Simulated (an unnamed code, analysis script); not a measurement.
# GdFeN2: magnetic anisotropy by several levels, part 2 of 3

Which way do the moments of GdFeN2 point, and how firm is the answer?

unnamed code; PBEsol with U = 3.15 eV on Fe d and U = 4.2 eV on Gd f (ortho-atomic projectors), PAW set soft_1 (files made for PBE).

So far. Step 2 (Two spin channels first): The run ends ferromagnetic on the main sites, with smaller opposed moments on others, with a net moment of 5.95 μB a cell. With one Gd atom carrying the moment, parallel order of its images is forced by the cell, not found. Step 3 (Mesh refined): The run ends ferromagnetic on the main sites, with smaller opposed moments on others, with a net moment of 5.71 μB a cell, against 5.95 μB on the first mesh.

## 4. Moments along [001], mesh 7×7×7

Level of this step: unnamed-code DFT on spinors with self-consistent spin-orbit coupling, moments typed along an axis; PBEsol+U, PAW set soft_1; PAW set soft_1 (unnamed code).

Spin–orbit coupling ties the moments to the lattice. One self-consistent run is made for each direction, alike in all else, and the energies are subtracted.

File input.yaml:

```yaml
crystal:
  lattice:
    - [3.649553, 0.0, 0.0]
    - [0.0, 2.272325, 2.990709]
    - [0.0, -2.272325, 2.990709]
  atoms:
    - { symbol: Gd, position: [0.0, 0.99161469, 0.99161469], spin: 7.0, spin_axis: [0.0, 0.0, 1.0] }
    - { symbol: Fe, position: [0.5, 0.39157178, 0.39157178] }
    - { symbol: "N", position: [0.5, 0.54588072, 0.85593272] }
    - { symbol: "N", position: [0.5, 0.85593272, 0.54588072] }
kpoints:
  mp_grid: { grid: [7, 7, 7] }
hamiltonian:
  xc: pbesol
  hubbard:
    projectors: ortho-atomic
    sites:
      - { species: Fe, l: d, u_eff: 3.15 }
      - { species: Gd, l: f, u_eff: 4.2 }
  noncollinear_xc: locally_collinear
  pseudopotentials: { kind: paw_fr, paw: { folder: soft_1 }, xc_functional: pbe }
scf:
  occupations: { method: fermi_dirac, width: 0.02 }
  max_iter: 120
  convergence: { dr2_threshold: 1.0e-08 }
basis:
  ecutwfc: 420.0
magnetization:
  noncollinear: true
  spin_orbit: true
output:
  hubbard: { sites: [{ species: Fe, l: d }, { species: Gd, l: f }] }
  write_density: true
  write_potential: true
  elf: true
  volumetric_format: npy
```

Run with:

```console
dft run input.yaml --threads 1 --pin off --max-ram 2048MiB --backend cpu --events-out ev --progress --plain --runs-dir out
```

Numbers of over 12 decimals in the logs are rounded to 6 here.

Log:

```text
band count auto-derived: 58, from the close of a first SCF at 54 (N_el = 44.0; filled up to band 44; 54 by the electrons, moments and atoms)
Engine: dft, aarch64-unknown-linux-gnu
Pseudopotentials: kind: paw_fr
Pseudopotential: Gd, paw, valence charge 18, recommended cutoff 420 eV (normal), soft_1/Gd.paw
Pseudopotential: Fe, paw, valence charge 16, recommended cutoff 420 eV (normal), soft_1/Fe.paw
Pseudopotential: N, paw, valence charge 5, recommended cutoff 420 eV (normal), soft_1/N.paw
Functional definition: PBEsol
  exchange = pbesol_x
  correlation = pbesol_c
Crystal: 4 atoms, lattice volume = 49.604 Å³
Basis set: ecut = 420 eV, 975 PW (Γ)
Bands: 54, of which v1, the nominal top of the filled ones, is band 44 counted from 1 (43 counted from 0)
Symmetry: 2 space group operations + 2 with time reversal
Magnetic group: BNS 38.191 (UNI 289), of the structure as read, at distance tolerance 3.7e-5 Å
k-points: 91 of 343 (time reversal used)
Projection manifold: j_resolved (fully-relativistic pseudo-atomic orbitals)
Non-local potential: Gd, projectors of the file, resolved by j, l = 0: 3, l = 1: 4, l = 2: 4, l = 3: 6
Non-local potential: Fe, projectors of the file, resolved by j, l = 0: 3, l = 1: 4, l = 2: 6, l = 3: 2
Non-local potential: N, projectors of the file, resolved by j, l = 0: 2, l = 1: 4, l = 2: 2
PAW form: soft (Blöchl's): semilocal exchange-correlation on the pseudo side does not see the compensation charge
PAW frozen core: Gd, regenerated for the run's functional, and the local potential with it (the file was generated under x = pbe(κ = 0.804, μ = 0.219515), c = pbe(β = 0.066725))
PAW frozen core: Fe, regenerated for the run's functional, and the local potential with it (the file was generated under x = pbe(κ = 0.804, μ = 0.219515), c = pbe(β = 0.066725))
PAW frozen core: N, regenerated for the run's functional, and the local potential with it (the file was generated under x = pbe(κ = 0.804, μ = 0.219515), c = pbe(β = 0.066725))
PAW one-centre angular grid: Gd, 590 points (default); XC on its mesh's 2841 points in the sphere
PAW one-centre angular grid: Fe, 590 points (default); XC on its mesh's 2641 points in the sphere
PAW one-centre angular grid: N, 110 points (default); XC on its mesh's 2281 points in the sphere
Initial density: superposition of atomic densities (chi_scale 0.1, normalization cell, long waves kept (reshape's long-wave potential 0.00 eV rms))
Starting moments: Σ|m| = 7 μB on 1 of 4 sites
Initial wavefunctions: pseudopotential atomic-orbital guess
Functional: x = pbesol(κ = 0.804, μ = 0.123457), c = pbesol(β = 0.046)
SCF iter   1: F=—  HF=-14441.983387 eV  |F-HF|=—  |Δ(HF+E_count)|=         —  Δρ=4.17e-1  dr2=2.04e1  dr2_m=1.97e1  ethr=3.10e-3  |M|=7.28e0 ∫|m|=7.46e0 μB  |m|>n=0.0e0 m-floor=0.0e0 τ_xc=0.0e0  β_m=1.00  ⟨swp⟩=6.4  Hψ=22199  notcnv=0  defer=1
[...]
Mixer restart at iter 9: flushing history
spin-set hold released at iteration 9 (site moments contracting): the magnetisation degrees of freedom join the quasi-Newton model from the next iteration; the mixer history was flushed
[...]
SCF iter 109: F=—  HF=-14443.027618 eV  |F-HF|=—  |Δ(HF+E_count)|=   1.49e-3  Δρ=1.48e-3  dr2=2.37e-4  dr2_m=2.84e-4  ethr=7.03e-8  |M|=7.12e0 ∫|m|=7.24e0 μB  |m|>n=0.0e0 m-floor=0.0e0 τ_xc=1.6e-19  β_m=0.04  ⟨swp⟩=4.6  Hψ=12205  notcnv=0  defer=348
SCF iter 110: F=—  HF=-14443.028649 eV  |F-HF|=—  |Δ(HF+E_count)|=   1.03e-3  Δρ=1.58e-3  dr2=3.28e-4  dr2_m=3.02e-4  ethr=7.03e-8  |M|=7.13e0 ∫|m|=7.24e0 μB  |m|>n=0.0e0 m-floor=0.0e0 τ_xc=1.2e-19  β_m=0.06  ⟨swp⟩=4.4  Hψ=13273  notcnv=0  defer=347
SCF iter 111: F=—  HF=-14443.035113 eV  |F-HF|=—  |Δ(HF+E_count)|=   6.46e-3  Δρ=3.18e-3  dr2=2.95e-3  dr2_m=1.39e-3  ethr=7.03e-8  |M|=7.19e0 ∫|m|=7.32e0 μB  |m|>n=0.0e0 m-floor=0.0e0 τ_xc=3.4e-19  β_m=0.19  ⟨swp⟩=5.8  Hψ=16569  notcnv=0  defer=347  recentre
SCF iter 112: F=—  HF=-14443.034815 eV  |F-HF|=—  |Δ(HF+E_count)|=   2.98e-4  Δρ=3.14e-3  dr2=2.83e-3  dr2_m=1.34e-3  ethr=7.03e-8  |M|=7.19e0 ∫|m|=7.31e0 μB  |m|>n=0.0e0 m-floor=0.0e0 τ_xc=3.0e-19  β_m=0.41  ⟨swp⟩=3.7  Hψ=10946  notcnv=0  defer=351
SCF iter 113: F=—  HF=-14443.032604 eV  |F-HF|=—  |Δ(HF+E_count)|=   2.21e-3  Δρ=3.01e-3  dr2=1.90e-3  dr2_m=1.18e-3  ethr=7.03e-8  |M|=7.18e0 ∫|m|=7.29e0 μB  |m|>n=0.0e0 m-floor=0.0e0 τ_xc=2.0e-19  β_m=0.70  ⟨swp⟩=4.2  Hψ=13472  notcnv=0  defer=351
SCF iter 114: F=—  HF=-14443.028283 eV  |F-HF|=—  |Δ(HF+E_count)|=   4.32e-3  Δρ=1.49e-3  dr2=2.90e-4  dr2_m=2.74e-4  ethr=7.03e-8  |M|=7.13e0 ∫|m|=7.24e0 μB  |m|>n=0.0e0 m-floor=0.0e0 τ_xc=1.3e-19  β_m=0.73  ⟨swp⟩=5.6  Hψ=15862  notcnv=0  defer=350
SCF iter 115: F=—  HF=-14443.033100 eV  |F-HF|=—  |Δ(HF+E_count)|=   4.82e-3  Δρ=3.05e-3  dr2=2.39e-3  dr2_m=1.25e-3  ethr=7.03e-8  |M|=7.19e0 ∫|m|=7.29e0 μB  |m|>n=0.0e0 m-floor=0.0e0 τ_xc=2.1e-19  β_m=0.93  ⟨swp⟩=5.4  Hψ=15455  notcnv=0  defer=358  recentre
SCF iter 116: F=—  HF=-14443.025959 eV  |F-HF|=—  |Δ(HF+E_count)|=   7.14e-3  Δρ=2.28e-3  dr2=3.20e-4  dr2_m=6.46e-4  ethr=7.03e-8  |M|=7.11e0 ∫|m|=7.25e0 μB  |m|>n=0.0e0 m-floor=0.0e0 τ_xc=1.9e-19  β_m=0.67  ⟨swp⟩=13.1  Hψ=42003  notcnv=0
SCF iter 117: F=—  HF=-14443.028607 eV  |F-HF|=—  |Δ(HF+E_count)|=   2.65e-3  Δρ=1.52e-3  dr2=2.26e-4  dr2_m=2.88e-4  ethr=7.03e-8  |M|=7.13e0 ∫|m|=7.25e0 μB  |m|>n=0.0e0 m-floor=0.0e0 τ_xc=1.5e-19  β_m=0.85  ⟨swp⟩=8.2  Hψ=34238  notcnv=0
SCF iter 118: F=—  HF=-14443.030094 eV  |F-HF|=—  |Δ(HF+E_count)|=   1.49e-3  Δρ=2.19e-3  dr2=7.87e-4  dr2_m=6.13e-4  ethr=7.03e-8  |M|=7.16e0 ∫|m|=7.27e0 μB  |m|>n=0.0e0 m-floor=0.0e0 τ_xc=2.0e-19  β_m=0.92  ⟨swp⟩=6.8  Hψ=28952  notcnv=0  recentre
Occupation matrices written to <dir>
Error: did not converge after 118 iterations: onsite_residual = 1.47e-3 (threshold 1.00e-8), under the density mixer `msr1`, which `scf.mixing.algorithm: auto` chose by the deck's other keys (type `scf.mixing.algorithm: msr1` to keep it); raise `scf.max_iter`, which need not help a stalled SCF, or adjust the mixing (`scf.mixing`) or, under a smearing, its width (`scf.occupations.width`, in either direction: another width is another result); of the 120 iterations of `scf.max_iter` 2 are kept for the SCF behind this one; this SCF holds its density and magnetisation to the symmetry operations that it keeps, and cannot end on a state that breaks one of them: [rest of the remark cut]
```

It took 16 min on 1 thread of Arm Neoverse V2, shared host; peak memory 0.99 GiB.

The run ended without a converged, accepted state, and no result is taken from it.

## 5. Moments along [100], mesh 7×7×7

Edit input.yaml of step 4 so:

```diff
@@ -6,3 +6,3 @@
   atoms:
-    - { symbol: Gd, position: [0.0, 0.99161469, 0.99161469], spin: 7.0, spin_axis: [0.0, 0.0, 1.0] }
+    - { symbol: Gd, position: [0.0, 0.99161469, 0.99161469], spin: 7.0, spin_axis: [1.0, 0.0, 0.0] }
     - { symbol: Fe, position: [0.5, 0.39157178, 0.39157178] }
@@ -32,5 +32 @@
   hubbard: { sites: [{ species: Fe, l: d }, { species: Gd, l: f }] }
-  write_density: true
-  write_potential: true
-  elf: true
-  volumetric_format: npy
```

Log:

```text
band count auto-derived: 58, from the close of a first SCF at 54 (N_el = 44.0; filled up to band 44; 54 by the electrons, moments and atoms)
Engine: dft, aarch64-unknown-linux-gnu
Pseudopotentials: kind: paw_fr
Pseudopotential: Gd, paw, valence charge 18, recommended cutoff 420 eV (normal), soft_1/Gd.paw
Pseudopotential: Fe, paw, valence charge 16, recommended cutoff 420 eV (normal), soft_1/Fe.paw
Pseudopotential: N, paw, valence charge 5, recommended cutoff 420 eV (normal), soft_1/N.paw
Functional definition: PBEsol
  exchange = pbesol_x
[...]
Error: did not converge after 118 iterations: onsite_residual = 7.72e-4 (threshold 1.00e-8), under the density mixer `msr1`, which `scf.mixing.algorithm: auto` chose by the deck's other keys (type `scf.mixing.algorithm: msr1` to keep it); raise `scf.max_iter`, which need not help a stalled SCF, or adjust the mixing (`scf.mixing`) or, under a smearing, its width (`scf.occupations.width`, in either direction: another width is another result); of the 120 iterations of `scf.max_iter` 2 are kept for the SCF behind this one; this SCF holds its density and magnetisation to the symmetry operations that it keeps, and cannot end on a state that breaks one of them: [rest of the remark cut]
```

It took 19 min on 1 thread; peak memory 1.1 GiB.

The run ended without a converged, accepted state, and no result is taken from it.

## 6. Moments along [010], mesh 7×7×7

Edit input.yaml of step 5 so:

```diff
@@ -6,3 +6,3 @@
   atoms:
-    - { symbol: Gd, position: [0.0, 0.99161469, 0.99161469], spin: 7.0, spin_axis: [1.0, 0.0, 0.0] }
+    - { symbol: Gd, position: [0.0, 0.99161469, 0.99161469], spin: 7.0, spin_axis: [0.0, 1.0, 0.0] }
     - { symbol: Fe, position: [0.5, 0.39157178, 0.39157178] }
```

Log:

```text
[...]
Crystal: 4 atoms, lattice volume = 49.604 Å³
Basis set: ecut = 420 eV, 975 PW (Γ)
Bands: 54, of which v1, the nominal top of the filled ones, is band 44 counted from 1 (43 counted from 0)
Symmetry: 2 space group operations + 2 with time reversal
[...]
k-points: 112 of 343 (time reversal used)
Projection manifold: j_resolved (fully-relativistic pseudo-atomic orbitals)
[...]
Fe1 d_3D: site group C2v (mm2)
  Fe1 d_3D spinor Tr n = 7.0340  λ = 0.394 0.413 0.658 0.696 0.714 0.742 0.825 0.838 0.849 0.903  [yz 1.00 E1/2(1.00) | yz 1.00 E1/2(1.00) | x2-y2 0.56 E1/2(1.00) | x2-y2 0.56 E1/2(1.00) | xy 0.83 E1/2(1.00) | xy 0.91 E1/2(1.00) | xz 0.85 E1/2(1.00) | z2 0.63 E1/2(1.00) | z2 0.67 E1/2(1.00) | xz 0.98 E1/2(1.00)]
  Tr n, λ and their labels are of the run-group-symmetrised matrices; stabiliser: 4 of 8 elements of G0×{1,Θ} (closed), max defect 9.2e-16 at τ = 1.5e-3
[key lines of the parts left out:]
SCF converged after 94 iterations (81 of them on 54 bands)
Magnetization: |M| = 7.1039 μB,  M = (+0.0000, +7.1039, +0.0000) μB
Free energy (F): -14443.028819 eV
Fermi energy:    15.697887 eV
```

It took 19 min on 1 thread; peak memory 1.1 GiB.

It ends ferromagnetic, with 6.90 μB on the largest site. The orbital moment of Gd no. 1 has a size of 0.037 μB.

## 7. Moments along [001], mesh 10×10×10

The anisotropy is a small difference of large sums over k, so the mesh is changed to 10×10×10.

Edit input.yaml of step 6 so:

```diff
@@ -6,3 +6,3 @@
   atoms:
-    - { symbol: Gd, position: [0.0, 0.99161469, 0.99161469], spin: 7.0, spin_axis: [0.0, 1.0, 0.0] }
+    - { symbol: Gd, position: [0.0, 0.99161469, 0.99161469], spin: 7.0, spin_axis: [0.0, 0.0, 1.0] }
     - { symbol: Fe, position: [0.5, 0.39157178, 0.39157178] }
@@ -11,3 +11,3 @@
 kpoints:
-  mp_grid: { grid: [7, 7, 7] }
+  mp_grid: { grid: [10, 10, 10] }
 hamiltonian:
```

Log:

```text
band count auto-derived: 58, from the close of a first SCF at 54 (N_el = 44.0; filled up to band 44; 54 by the electrons, moments and atoms)
Engine: dft, aarch64-unknown-linux-gnu
Pseudopotentials: kind: paw_fr
Pseudopotential: Gd, paw, valence charge 18, recommended cutoff 420 eV (normal), soft_1/Gd.paw
Pseudopotential: Fe, paw, valence charge 16, recommended cutoff 420 eV (normal), soft_1/Fe.paw
Pseudopotential: N, paw, valence charge 5, recommended cutoff 420 eV (normal), soft_1/N.paw
Functional definition: PBEsol
  exchange = pbesol_x
[...]
SCF iter  96: F=—  HF=-14443.043049 eV  |F-HF|=—  |Δ(HF+E_count)|=   1.85e-5  Δρ=4.82e-5  dr2=7.90e-8  dr2_m=4.79e-7  ethr=2.41e-11  |M|=7.15e0 ∫|m|=7.52e0 μB  |m|>n=0.0e0 m-floor=0.0e0 τ_xc=1.2e-18  β_m=0.99  ⟨swp⟩=4.1  Hψ=44329  notcnv=0
SCF iter  97: F=—  HF=-14443.042959 eV  |F-HF|=—  |Δ(HF+E_count)|=   9.02e-5  Δρ=4.31e-5  dr2=4.85e-8  dr2_m=3.69e-7  ethr=2.41e-11  |M|=7.15e0 ∫|m|=7.52e0 μB  |m|>n=0.0e0 m-floor=0.0e0 τ_xc=1.2e-18  β_m=0.76  ⟨swp⟩=5.1  Hψ=50934  notcnv=0
```

The job ended after 38 min (1 thread; peak memory 1.8 GiB).

The run was cut off at the time left to it in the session, and no result is taken from it.

## 8. Moments along [100], mesh 10×10×10

Edit input.yaml of step 7 so:

```diff
@@ -6,3 +6,3 @@
   atoms:
-    - { symbol: Gd, position: [0.0, 0.99161469, 0.99161469], spin: 7.0, spin_axis: [0.0, 0.0, 1.0] }
+    - { symbol: Gd, position: [0.0, 0.99161469, 0.99161469], spin: 7.0, spin_axis: [1.0, 0.0, 0.0] }
     - { symbol: Fe, position: [0.5, 0.39157178, 0.39157178] }
```

Log:

```text
band count auto-derived: 58, from the close of a first SCF at 54 (N_el = 44.0; filled up to band 44; 54 by the electrons, moments and atoms)
Engine: dft, aarch64-unknown-linux-gnu
Pseudopotentials: kind: paw_fr
Pseudopotential: Gd, paw, valence charge 18, recommended cutoff 420 eV (normal), soft_1/Gd.paw
Pseudopotential: Fe, paw, valence charge 16, recommended cutoff 420 eV (normal), soft_1/Fe.paw
Pseudopotential: N, paw, valence charge 5, recommended cutoff 420 eV (normal), soft_1/N.paw
Functional definition: PBEsol
  exchange = pbesol_x
[...]
SCF iter  79: F=—  HF=-14443.049508 eV  |F-HF|=—  |Δ(HF+E_count)|=   1.41e-2  Δρ=5.32e-3  dr2=1.07e-2  dr2_m=1.96e-3  ethr=7.94e-8  |M|=7.08e0 ∫|m|=7.33e0 μB  |m|>n=0.0e0 m-floor=0.0e0 τ_xc=6.6e-19  β_m=0.15  ⟨swp⟩=5.7  Hψ=57416  notcnv=0  defer=1067  recentre
SCF iter  80: F=—  HF=-14443.029278 eV  |F-HF|=—  |Δ(HF+E_count)|=   2.02e-2  Δρ=1.62e-3  dr2=1.01e-3  dr2_m=1.69e-4  ethr=7.94e-8  |M|=7.10e0 ∫|m|=7.21e0 μB  |m|>n=0.0e0 m-floor=0.0e0 τ_xc=1.3e-19  β_m=0.07  ⟨swp⟩=6.0  Hψ=63834  notcnv=0  defer=1042
```

Wall time 37 min (1 thread); peak memory 1.9 GiB.

The run was cut off at the time left to it in the session, and no result is taken from it.

## 9. Moments along [010], mesh 10×10×10

Edit input.yaml of step 8 so:

```diff
@@ -6,3 +6,3 @@
   atoms:
-    - { symbol: Gd, position: [0.0, 0.99161469, 0.99161469], spin: 7.0, spin_axis: [1.0, 0.0, 0.0] }
+    - { symbol: Gd, position: [0.0, 0.99161469, 0.99161469], spin: 7.0, spin_axis: [0.0, 1.0, 0.0] }
     - { symbol: Fe, position: [0.5, 0.39157178, 0.39157178] }
```

Log:

```text
band count auto-derived: 58, from the close of a first SCF at 54 (N_el = 44.0; filled up to band 44; 54 by the electrons, moments and atoms)
Engine: dft, aarch64-unknown-linux-gnu
Pseudopotentials: kind: paw_fr
Pseudopotential: Gd, paw, valence charge 18, recommended cutoff 420 eV (normal), soft_1/Gd.paw
Pseudopotential: Fe, paw, valence charge 16, recommended cutoff 420 eV (normal), soft_1/Fe.paw
Pseudopotential: N, paw, valence charge 5, recommended cutoff 420 eV (normal), soft_1/N.paw
Functional definition: PBEsol
  exchange = pbesol_x
[...]
SCF iter  80: F=—  HF=-14443.044120 eV  |F-HF|=—  |Δ(HF+E_count)|=   1.16e-2  Δρ=4.70e-3  dr2=1.61e-3  dr2_m=2.86e-3  ethr=4.79e-8  |M|=6.92e0 ∫|m|=7.49e0 μB  |m|>n=0.0e0 m-floor=0.0e0 τ_xc=2.5e-18  β_m=0.34  ⟨swp⟩=6.0  Hψ=60164  notcnv=0  defer=1271  recentre
SCF iter  81: F=—  HF=-14443.026622 eV  |F-HF|=—  |Δ(HF+E_count)|=   1.75e-2  Δρ=1.48e-3  dr2=2.20e-4  dr2_m=3.14e-4  ethr=4.79e-8  |M|=6.80e0 ∫|m|=7.46e0 μB  |m|>n=0.0e0 m-floor=0.0e0 τ_xc=2.1e-18  β_m=0.90  ⟨swp⟩=6.3  Hψ=69393  notcnv=0  defer=1271
```

It took 34 min on 1 thread; peak memory 1.9 GiB.

The run was cut off at the time left to it in the session, and no result is taken from it.

[end of part 2 of 3]

[Logs and program files are shortened in this print: banners, set-up blocks, solver, clock and traceback lines can be left out without a mark of their own.]

[Logs are printed without paths, hosts, clocks, repeated set-up lines and the standing remarks that a program may print on its own settings, such as how far it seeks lower states.]

[Hosts, paths, dates, database ids (printed as entryN), source tags and the programs' standing remarks are cut or masked in the printed files.]
